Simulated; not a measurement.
# Quasiparticle gap of Sb2S3 (Stibnite), part 2 of 3

Aim: the quasiparticle gap of Sb2S3 (Stibnite), starting from PBE.

PBE, then G0W0 on it, plane waves, PAW. Known limits of the many-body steps: finite bands, screening cutoff and k mesh; no spin-orbit coupling in G0W0; screening cutoff under 40 eV in some runs.

So far. Step 2 (Bands along the symmetry lines): Over mesh and path the gap is 1.305 eV, from k = Γ to k = (0.000, 0.000, 0.417). The least direct gap found is 1.393 eV, at k = (0.000, 0.000, 0.417).

**3. The quasiparticle correction**

G0W0 replaces the xc potential by a self-energy built once from the orbitals of the start. Levels are corrected in the window of bands that the input names, at points of the mesh.

This step: G0W0 on PBE, plane waves, PAW.

The input, input.yaml:

```yaml
crystal:
  lattice:
    - [11.311, 0.0, 0.0]
    - [0.0, 3.8389, 0.0]
    - [0.0, 0.0, 11.223]
  atoms:
    - { symbol: Sb, position: [0.47061, 0.25, 0.32595] }
    - { symbol: Sb, position: [0.02939, 0.75, 0.82595] }
    - { symbol: Sb, position: [0.97061, 0.25, 0.17405] }
    - { symbol: Sb, position: [0.52939, 0.75, 0.67405] }
    - { symbol: Sb, position: [0.35059, 0.75, 0.03602] }
    - { symbol: Sb, position: [0.14941, 0.25, 0.53602] }
    - { symbol: Sb, position: [0.85059, 0.75, 0.46398] }
    - { symbol: Sb, position: [0.64941, 0.25, 0.96398] }
    - { symbol: S, position: [0.29214, 0.25, 0.19181] }
    - { symbol: S, position: [0.20786, 0.75, 0.69181] }
    - { symbol: S, position: [0.79214, 0.25, 0.30819] }
    - { symbol: S, position: [0.70786, 0.75, 0.80819] }
    - { symbol: S, position: [0.5498, 0.75, 0.123] }
    - { symbol: S, position: [0.9502, 0.25, 0.623] }
    - { symbol: S, position: [0.0498, 0.75, 0.377] }
    - { symbol: S, position: [0.4502, 0.25, 0.877] }
    - { symbol: S, position: [0.3751, 0.75, 0.4389] }
    - { symbol: S, position: [0.1249, 0.25, 0.9389] }
    - { symbol: S, position: [0.8751, 0.75, 0.0611] }
    - { symbol: S, position: [0.6249, 0.25, 0.5611] }
kpoints:
  mp_grid: { grid: [2, 4, 2] }
hamiltonian:
  xc: pbe
scf:
  occupations: { method: fixed }
gw:
  n_empty_bands: 1454
  ecut_chi: 120.0
  qp_bands: [v2, c2]
  qp_kpoints: band_edges
  screening: { model: contour_deformation }
```

Run with:

```bash
> dft run input.yaml --threads 32 --pin off --max-ram 129024MiB --backend cuda --events-out ev --progress --plain --runs-dir out --devices 1 --max-vram 157GiB  # rebuilt from the run's record
```

Numbers of over 12 decimals in the logs are rounded to 6 here.

Log:

```text
GPUs: using 1 of 1 available (devices: 1).
[...]
GPU FFT provider: cuFFT
GPU libraries: cuBLAS 13.8.1, cuFFT 12.4.0, cuSOLVER 12.3.2
[...]
Crystal: 20 atoms, lattice volume = 487.323 Å³
Basis set: ecut = 420 eV, 9525 PW (Γ)
Bands: 116, of which v1, the nominal top of the filled ones, is band 96 counted from 1 (95 counted from 0)
Symmetry: 8 space group operations
[...]
k-points: 12 of 16
[...]
GPU buffer pool allocated for 172800 grid points (all kernels)
[...]
SCF iter   1: F=—  HF=-62705.722571 eV  |F-HF|=—  |Δ(HF+E_count)|=         —  Δρ=1.50e-3  dr2=1.30e-2  ethr=1.77e-3  ⟨swp⟩=5.0  Hψ=4650  notcnv=0  defer=200
[...]
SCF iter   7: F=-62705.720585 eV  HF=-62705.720585 eV  |F-HF|=2.90e-8  |Δ(HF+E_count)|=   6.85e-7  Δρ=3.11e-6  dr2=5.23e-8  ethr=5.21e-11  ⟨swp⟩=9.5  Hψ=6480  notcnv=0
SCF 1 converged in 7 iterations: F = -62705.720585 eV  dr2 = 5.23e-8
[...]
NSCF: frozen V_eff on 12 k-points
the band table was solved once the SCF had ended and its energy, with any forces and stress, was formed, with the checks that follow a solve (5209 applications of the Hamiltonian). They found nothing against the state; the energy, forces and stress were not computed again (output.eigenvalues in the input reference)
[...]
G₀W₀ screening: q 1/12
[... further progress lines ...]
SCF converged after 7 iterations
Free energy (F): -62705.720585 eV
[...]
Internal energy: -62705.720585 eV  (E = F + TS)
E sigma→0 (E₀):  -62705.720585 eV
Fermi energy:    7.230893 eV
[...]
--- Band table (eV; the first three rows and the last of 12) ---
[... rows of the band table ...]
--- G₀W₀: contour deformation, 7 samples at zero and on the imaginary axis and 1 off it, 16 q-points, 1454 empty bands' worth ---
  eigenvalues of the whole cell's RPA ε∞ on this k-mesh (on a slab, of 1 + 4πα/V) = 8.7064, 13.0425, 13.3288; static W/v taken at q = 0 is 0.082486
  bands read: the sum over 1550 bands ends inside a degenerate multiplet in 2 slots, whose members it reads at an even weight; the widest, k=10: bands 1549 to 1552 (counted from 1) at 2/4 each
  gw.qp_kpoints: band_edges: 12 of 12 stored k-points solved, in 1 pass; an edge of the gap read off the rows below is read off those points alone
    ik  band        ε_KS         Σx   Σc(E_QP)       V_xc       Z   E_QP_lin       E_QP  E_QP is
     0    95      7.0325   -16.3594     1.0450   -14.9782  0.7426     6.6944     6.6963  root
     0    96      7.2309   -16.7316     0.7693   -15.6880  0.7464     6.9555     6.9566  root
     0    97      8.6399    -9.1339    -3.4132   -12.5720  0.7736     8.6648     8.6648  root
     0    98      8.7838    -9.9640    -3.6888   -13.7968  0.7681     8.9281     8.9278  root
     1    95      7.1393   -17.1462     1.2560   -15.5489  0.7395     6.7960     6.7980  root
     1    96      7.1393   -17.1462     1.2560   -15.5489  0.7395     6.7960     6.7980  root
     1    97      8.5410    -9.5556    -3.4918   -13.1294  0.7693     8.6231     8.6230  root
     1    98      8.5410    -9.5556    -3.4918   -13.1294  0.7693     8.6231     8.6230  root
     2    95      6.8034   -17.2778     1.5069   -15.4077  0.7365     6.4377     6.4402  root
     2    96      6.9291   -16.9507     1.3628   -15.2150  0.7398     6.5538     6.5562  root
     2    97      8.8051    -9.1806    -3.4199   -12.6476  0.7704     8.8523     8.8522  root
     2    98      9.3226    -9.6894    -3.7007   -13.5279  0.7644     9.4606     9.4603  root
     3    95      6.8903   -17.2906     1.5564   -15.3503  0.7358     6.5037     6.5065  root
     3    96      6.8903   -17.2906     1.5564   -15.3503  0.7358     6.5037     6.5065  root
     3    97      9.2232    -9.6535    -3.6199   -13.3968  0.7661     9.3468     9.3465  root
     3    98      9.2232    -9.6535    -3.6199   -13.3968  0.7661     9.3468     9.3465  root
     4    95      6.9913   -17.0838     1.2940   -15.4178  0.7422     6.6170     6.6194  root
     4    96      6.9913   -17.0838     1.2940   -15.4178  0.7422     6.6170     6.6194  root
     4    97      9.4028    -9.3341    -3.6982   -13.1751  0.7654     9.5459     9.5455  root
     4    98      9.4028    -9.3341    -3.6982   -13.1751  0.7654     9.5459     9.5455  root
     5    95      6.7259   -17.1646     1.5603   -15.2194  0.7359     6.3380     6.3409  root
     5    96      6.7259   -17.1646     1.5603   -15.2194  0.7359     6.3380     6.3409  root
     5    97      9.0815    -9.6186    -3.5584   -13.2886  0.7652     9.1934     9.1931  root
     5    98      9.0815    -9.6186    -3.5584   -13.2886  0.7652     9.1934     9.1931  root
     6    95      7.1899   -16.9864     1.1946   -15.4533  0.7404     6.8495     6.8514  root
     6    96      7.1899   -16.9864     1.1946   -15.4533  0.7404     6.8495     6.8514  root
     6    97      8.7613    -9.7288    -3.5384   -13.3775  0.7677     8.8717     8.8715  root
     6    98      8.7613    -9.7288    -3.5384   -13.3775  0.7677     8.8717     8.8715  root
     7    95      6.9834   -17.2583     1.7088   -15.1632  0.7313     6.5942     6.5972  root
     7    96      6.9834   -17.2583     1.7088   -15.1632  0.7313     6.5942     6.5972  root
     7    97      8.5775    -9.6255    -3.5159   -13.2384  0.7688     8.6746     8.6745  root
     7    98      8.5775    -9.6255    -3.5159   -13.2384  0.7688     8.6746     8.6745  root
     8    95      6.8368   -17.1639     1.4730   -15.3203  0.7375     6.4637     6.4662  root
     8    96      6.8368   -17.1639     1.4730   -15.3203  0.7375     6.4637     6.4662  root
     8    97      8.9028    -9.2952    -3.5630   -12.9599  0.7692     9.0047     9.0045  root
     8    98      8.9028    -9.2952    -3.5630   -12.9599  0.7692     9.0047     9.0045  root
     9    95      6.8361   -17.2396     1.4889   -15.3705  0.7371     6.4532     6.4559  root
     9    96      6.8361   -17.2396     1.4889   -15.3705  0.7371     6.4532     6.4559  root
     9    97      9.3452    -9.5884    -3.6775   -13.3958  0.7649     9.4754     9.4752  root
     9    98      9.3452    -9.5884    -3.6775   -13.3958  0.7649     9.4754     9.4752  root
    10    95      6.7644   -17.0327     1.5478   -15.0927  0.7360     6.3693     6.3723  root
    10    96      6.7644   -17.0327     1.5478   -15.0927  0.7360     6.3693     6.3723  root
    10    97      9.4613    -9.5288    -3.6856   -13.3310  0.7623     9.5781     9.5779  root
    10    98      9.4613    -9.5288    -3.6856   -13.3310  0.7623     9.5781     9.5779  root
    11    95      6.4278   -16.9929     1.7445   -14.8463  0.7308     6.0219     6.0256  root
    11    96      6.4278   -16.9929     1.7445   -14.8463  0.7308     6.0219     6.0256  root
    11    97      9.3136    -9.2608    -3.6622   -13.0219  0.7653     9.4126     9.4124  root
    11    98      9.3136    -9.2608    -3.6622   -13.0219  0.7653     9.4126     9.4124  root
```

Wall time 70 s (1 × NVIDIA GB200 with 32 threads of Arm Neoverse V2, shared host); peak memory 8.4 GiB; 3.6 min of CPU time.

Numbers from this step:

| Quantity | Value |
| --- | --- |
| bands summed | 1550 |
| RPA ε∞ on this mesh (eigenvalues) | 8.706, 13.04, 13.33 |
| plane waves in the screening matrix | 1471 |
| q-points in the mesh | 16 |
| G0W0 gap over the corrected points | 1.666 eV |
| k of the valence top | 0, 0, 0 |
| k of the conduction bottom | 0, 0, -0.5 |
| starting gap on the mesh | 1.310 eV |
| Z at the valence top | 0.7464 |
| Z at the conduction bottom | 0.7693 |
| least direct G0W0 gap over the corrected points | 1.708 eV |

Over all 12 irreducible mesh points the G0W0 gap is 1.666 eV, from k = Γ to k = (0.000, 0.000, -0.500). The PBE gap of this run on the mesh is 1.310 eV. The two states that bound the G0W0 gap lie that far apart at the start, so the correction of the gap is 1.666 − 1.310 = +0.356 eV. The start of this run differs from the step before in mesh (2×6×2 and 2×4×2).

Labels follow the order of the start: v1 is the top filled band, c1 the lowest empty one; levels that stay degenerate share a row, the window can cut a multiplet, doubted levels are not marked in this list, bands outside the window were not corrected, and the list may be a part of the corrected levels. Levels before and after the correction, in eV, zero at the valence-band top of each column:

```
           conduction bottom  valence top
Kohn-Sham               1.31         0.00
     G0W0               1.67         0.00
```

```
                      level  occupation  energy (eV)
Kohn-Sham              Γ v2           2       -0.198
Kohn-Sham              Γ v1           2        0.000
Kohn-Sham              Γ c1           0        1.409
Kohn-Sham              Γ c2           0        1.553
Kohn-Sham  (0 0 -0.5) v2-v1           2       -0.092
Kohn-Sham  (0 0 -0.5) c1-c2           0        1.310
     G0W0              Γ v2           2       -0.260
     G0W0              Γ v1           2        0.000
     G0W0              Γ c1           0        1.708
     G0W0              Γ c2           0        1.971
     G0W0  (0 0 -0.5) v2-v1           2       -0.159
     G0W0  (0 0 -0.5) c1-c2           0        1.666
```

The parts of the quasiparticle energy for the two states that bound the G0W0 gap, in eV on the run's own scale (QP = start + Σx + Σc − Vxc, with Σc at the quasiparticle energy):

| edge | k | band | start | Σx | Σc | Vxc | Z | QP |
| --- | --- | --- | --- | --- | --- | --- | --- | --- |
| valence top | Γ | 96 | 7.231 | −16.732 | 0.769 | −15.688 | 0.746 | 6.957 |
| conduction bottom | (0.000, 0.000, -0.500) | 97 | 8.541 | −9.556 | −3.492 | −13.129 | 0.769 | 8.623 |

[end of part 2 of 3]

[Paths, hosts, dates, memory and timing lines, banners, echoed tables and standing remarks are left out of the program output.]

[Logs are printed without paths, hosts, clocks, repeated set-up lines and the standing remarks that a program may print on its own settings, such as how far it seeks lower states.]

[Runs of the session that timed out or met a known fault of the program may be left out.]

[Cells called generated may have been cut or substituted from an entry of the Crystallography Open Database or the Materials Project.]

[Hosts, paths, dates, database ids (printed as entryN), source tags and the programs' standing remarks are cut or masked in the printed files.]

[Where an RPA ε∞ is given, it is that of the G0W0 mesh and is not shown converged in it. Names of k-points follow the symmetry that the program found, which can be lower than the space group named. Band edges on a path are those of the sampled points; other points can move an edge, and change direct to indirect where valleys lie close.]

[Hybrid gaps are those of their k-mesh and are not shown converged in it.]
